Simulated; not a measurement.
# BaTiO3: what the settings do to the optical spectrum, part 2 of 2

Settings are changed, step by step, from a base run on BaTiO3.

DFT, PBE, plane-wave PAW, default files, scalar-relativistic, independent-particle optical response without local fields.

So far, electronic dielectric constant ε∞, mean over x, y and z (by symmetry where fewer were run): step 2 (spectrum) 6.83.

### Step 6. Scissors of 1.6 eV

input.yaml

```yaml
crystal:
  lattice:
    - [4.006, 0.0, 0.0]
    - [0.0, 4.006, 0.0]
    - [0.0, 0.0, 4.006]
  atoms:
    - { symbol: Ba, position: [0.5, 0.5, 0.5] }
    - { symbol: Ti, position: [0.0, 0.0, 0.0] }
    - { symbol: O, position: [0.0, 0.0, 0.5] }
    - { symbol: O, position: [0.0, 0.5, 0.0] }
    - { symbol: O, position: [0.5, 0.0, 0.0] }
kpoints:
  mp_grid: { grid: [6, 6, 6] }
scf:
  occupations: { method: fixed }
hamiltonian:
  xc: pbe
  pseudopotentials: { kind: paw }
output:
  optics:
    e_range: [0, 14]
    de: 0.05
    sigma: 0.1
    scissors: 1.6
    nscf_kmesh: { grid: [6, 6, 6] }
    bands: { spectra_wanted_up_to: 14 }
```

Run with:

```console
$ dft run input.yaml --threads 4 --pin off --max-ram 8192MiB --backend cpu --events-out ev --progress --plain --runs-dir out
```

Numbers of over 12 decimals in the logs are rounded to 6 here.

The program printed:

```text
[...]
Crystal: 5 atoms, lattice volume = 64.288 Å³
Basis set: ecut = 420 eV, 1237 PW (Γ)
Bands: 25, of which v1, the nominal top of the filled ones, is band 20 counted from 1 (19 counted from 0)
[...]
k-points: 20 of 216
[...]
SCF 1 converged in 9 iterations: F = -10159.562211 eV  dr2 = 1.75e-12
[...]
SCF converged after 9 iterations
Free energy (F): -10159.562211 eV
[...]
Fermi energy:    10.266221 eV
[...]
(head of the table of spectra)
# eps_inf(xx yy zz) = 5.541959 5.541959 5.541959
# eps_inf_bands = all
# eps_inf_summed_bands(xx yy zz) = 5.234547 5.234547 5.234547
# eps_inf_completed(xx yy zz) = 5.541959 5.541959 5.541959
# k_sum = mesh_cells
# eps2_relative_error = 0.0028
# eps_inf_relative_error = 0.0042
# f_sum_n_eff(xx yy zz) = 20.235478 20.235478 20.235478 of n_electrons = 40.000000
# f_sum_n_eff_momentum_only(xx yy zz) = 17.981364 17.981364 17.981364
# n_bands = 41
# n_bands_set_by = photon_energy
# valid_up_to_ev = 17.465501
# evaluated_top_ev = 77.300000
# all_electron_strengths = true
# band_completion = completed
# lanczos_steps = 14
# wanted_up_to_ev = 14.000000
# change_inside_cells = 0.0029 (estimated)
```

The job ended after 8.3 s (4 threads of Intel Xeon Platinum 8488C (Sapphire Rapids), shared host; peak memory 0.8 GiB).

This step gave:

| Quantity | Value |
| --- | --- |
| electronic dielectric constant ε∞, mean over x, y and z (by symmetry where fewer were run) | 5.542 |
| absorption onset, first axis (α over 10⁴ cm⁻¹, or the direct gap if that lies higher) | 3.513 eV |
| main peak of Im epsilon, first axis | 5.851 eV |
| photocurrent from vertical transitions in a film 500 nm thick on a perfect mirror (two passes), AM1.5G, no front reflection, all carriers collected | 0.4035 mA/cm² |
| least direct gap on the mesh | 3.513 eV |
| bands summed | 41 |
| spectra valid up to | 17.47 eV |
| program's estimate of the k-sum error in Im epsilon | 0.28 % |
| electrons in the f-sum | 20.24 |

The runs together. Table of Im ε by photon energy; read off at these points:

```
photon energy (eV)  base run  scissors of 1.6 eV
              1.50         0                   0
              2.00     0.577                   0
              2.50      2.53                   0
              3.00      4.12                   0
              3.50      6.42               0.183
              4.00      9.59                1.99
              4.25      9.84                3.43
              4.50      5.57                3.54
              5.00      3.56                6.15
              5.50      2.77                8.57
              5.85      2.66                9.85
              6.00      2.52                7.65
              6.50      4.08                4.00
              7.00      4.64                2.84
              7.50      3.59                2.65
              8.00      3.83                3.90
              8.50      5.07                4.49
              8.80      5.41                4.28
              9.00      4.80                3.91
              9.50      4.10                3.65
             10.00      4.71                4.95
             10.40      4.42                5.41
             10.50      4.45                5.23
             11.00      3.58                4.07
             11.50      2.75                4.83
             12.00      2.68                4.42
             12.50      1.35                3.34
             13.00      1.17                2.80
             13.50     0.999                3.00
```

ε∞ goes from 6.83 to 5.54, the least direct gap goes from 1.91 to 3.51 eV, the onset goes from 1.93 to 3.51 eV and the main peak goes from 4.25 to 5.85 eV, at about the same cost.

### Step 7. Scissors of 2 eV

Edit input.yaml of step 6 so:

```diff
@@ -23,3 +23,3 @@
     sigma: 0.1
-    scissors: 1.6
+    scissors: 2.0
     nscf_kmesh: { grid: [6, 6, 6] }
```

The program printed:

```text
[...]
Crystal: 5 atoms, lattice volume = 64.288 Å³
Basis set: ecut = 420 eV, 1237 PW (Γ)
Bands: 25, of which v1, the nominal top of the filled ones, is band 20 counted from 1 (19 counted from 0)
[...]
k-points: 20 of 216
[...]
SCF 1 converged in 9 iterations: F = -10159.562211 eV  dr2 = 1.75e-12
[...]
SCF converged after 9 iterations
Free energy (F): -10159.562211 eV
[...]
Fermi energy:    10.266221 eV
[...]
(head of the table of spectra)
# eps_inf(xx yy zz) = 5.319105 5.319105 5.319105
# eps_inf_bands = all
# eps_inf_summed_bands(xx yy zz) = 4.996175 4.996175 4.996175
# eps_inf_completed(xx yy zz) = 5.319105 5.319105 5.319105
# k_sum = mesh_cells
# eps2_relative_error = 0.0029
# eps_inf_relative_error = 0.0042
# f_sum_n_eff(xx yy zz) = 19.807068 19.807068 19.807068 of n_electrons = 40.000000
# f_sum_n_eff_momentum_only(xx yy zz) = 17.636661 17.636661 17.636661
# n_bands = 40
# n_bands_set_by = photon_energy
# valid_up_to_ev = 15.790953
# evaluated_top_ev = 76.800000
# all_electron_strengths = true
# band_completion = completed
# lanczos_steps = 13
# wanted_up_to_ev = 14.000000
# change_inside_cells = 0.0015 (estimated)
```

Elapsed: 8.1 s, on 4 threads; peak memory 0.79 GiB.

This step gave:

- electronic dielectric constant ε∞, mean over x, y and z (by symmetry where fewer were run): 5.319
- absorption onset, first axis (α over 10⁴ cm⁻¹, or the direct gap if that lies higher): 3.913 eV
- main peak of Im epsilon, first axis: 6.251 eV
- least direct gap on the mesh: 3.913 eV
- bands summed: 40
- spectra valid up to: 15.79 eV
- program's estimate of the k-sum error in Im epsilon: 0.29 %
- electrons in the f-sum: 19.81

The runs together. Im ε against photon energy; read off at these points:

```
photon energy (eV)  base run  scissors of 2 eV
              1.50         0                 0
              2.00     0.577                 0
              2.50      2.53                 0
              3.00      4.12                 0
              3.50      6.42                 0
              4.00      9.59             0.576
              4.25      9.84              1.44
              4.50      5.57              2.53
              5.00      3.56              4.12
              5.50      2.77              6.42
              6.00      2.52              9.59
              6.25      3.05              9.85
              6.50      4.08              5.57
              7.00      4.64              3.56
              7.50      3.59              2.77
              8.00      3.83              2.52
              8.50      5.07              4.08
              8.80      5.41              4.30
              9.00      4.80              4.65
              9.50      4.10              3.60
             10.00      4.71              3.83
             10.50      4.45              5.07
             10.80      3.09              5.41
             11.00      3.58              4.80
             11.50      2.75              4.10
             12.00      2.68              4.70
             12.50      1.35              4.45
             13.00      1.17              3.58
             13.50     0.999              2.75
```

ε∞ goes from 6.83 to 5.32, the least direct gap goes from 1.91 to 3.91 eV, the onset goes from 1.93 to 3.91 eV and the main peak goes from 4.25 to 6.25 eV, at about the same cost.

### Step 8. Runs side by side

Times are for 4 threads of Intel Xeon Platinum 8488C (Sapphire Rapids), shared host. The series side by side:

```
no.                 run  least direct gap on the mesh (eV)  absorption onset, first axis (α over 10⁴ cm⁻¹, or the direct gap if that lies higher) (eV)  electronic dielectric constant ε∞, mean over x, y and z (by symmetry where fewer were run)  main peak of Im epsilon, first axis (eV)   time  memory (GiB)
  1            spectrum                              1.913                                                                                       1.933                                                                                       6.834                                     4.251  9.5 s          0.83
  2  scissors of 0.4 eV                              2.313                                                                                       2.318                                                                                       6.429                                     4.651  9.3 s          0.83
  3  scissors of 0.8 eV                              2.713                                                                                       2.713                                                                                       6.089                                     5.051  9.2 s          0.80
  4  scissors of 1.2 eV                              3.113                                                                                       3.113                                                                                       5.797                                     5.451  8.8 s          0.81
  5  scissors of 1.6 eV                              3.513                                                                                       3.513                                                                                       5.542                                     5.851  8.3 s          0.80
  6    scissors of 2 eV                              3.913                                                                                       3.913                                                                                       5.319                                     6.251  8.1 s          0.79
```

### Step 9. Results

* electronic dielectric constant ε∞, mean over x, y and z (by symmetry where fewer were run) (independent particles): 6.83
* absorption onset, first axis (α over 10⁴ cm⁻¹, or the direct gap if that lies higher): 1.93 eV
* main peak of Im epsilon, first axis: 4.25 eV
* photocurrent from vertical transitions in a film 500 nm thick on a perfect mirror (two passes), AM1.5G, no front reflection, all carriers collected: 15.8 mA/cm²

In words: ε∞ moves most in “scissors of 2 eV” (-22 %), “scissors of 1.6 eV” (-19 %) and “scissors of 1.2 eV” (-15 %). Absorption passes 10⁴ cm⁻¹ from the direct gap on, 1.91 eV, inside the visible range. Across the runs of step 8 the least direct gap on the mesh runs from 1.91 eV (spectrum) to 3.91 eV (scissors of 2 eV). Excitons and phonon-assisted transitions are missing, and so are local fields; PBE gaps are as a rule too small, which pulls the onset down and ε∞ up. In the base run ε includes the program's bounded estimate of what the bands above those summed add. Spin-orbit coupling is left out although heavy atoms are present.

[Logs are printed without paths, hosts, clocks, repeated set-up lines and the standing remarks that a program may print on its own settings, such as how far it seeks lower states.]

[Hosts, paths, dates, database ids (printed as entryN), source tags and the programs' standing remarks are cut or masked in the printed files.]
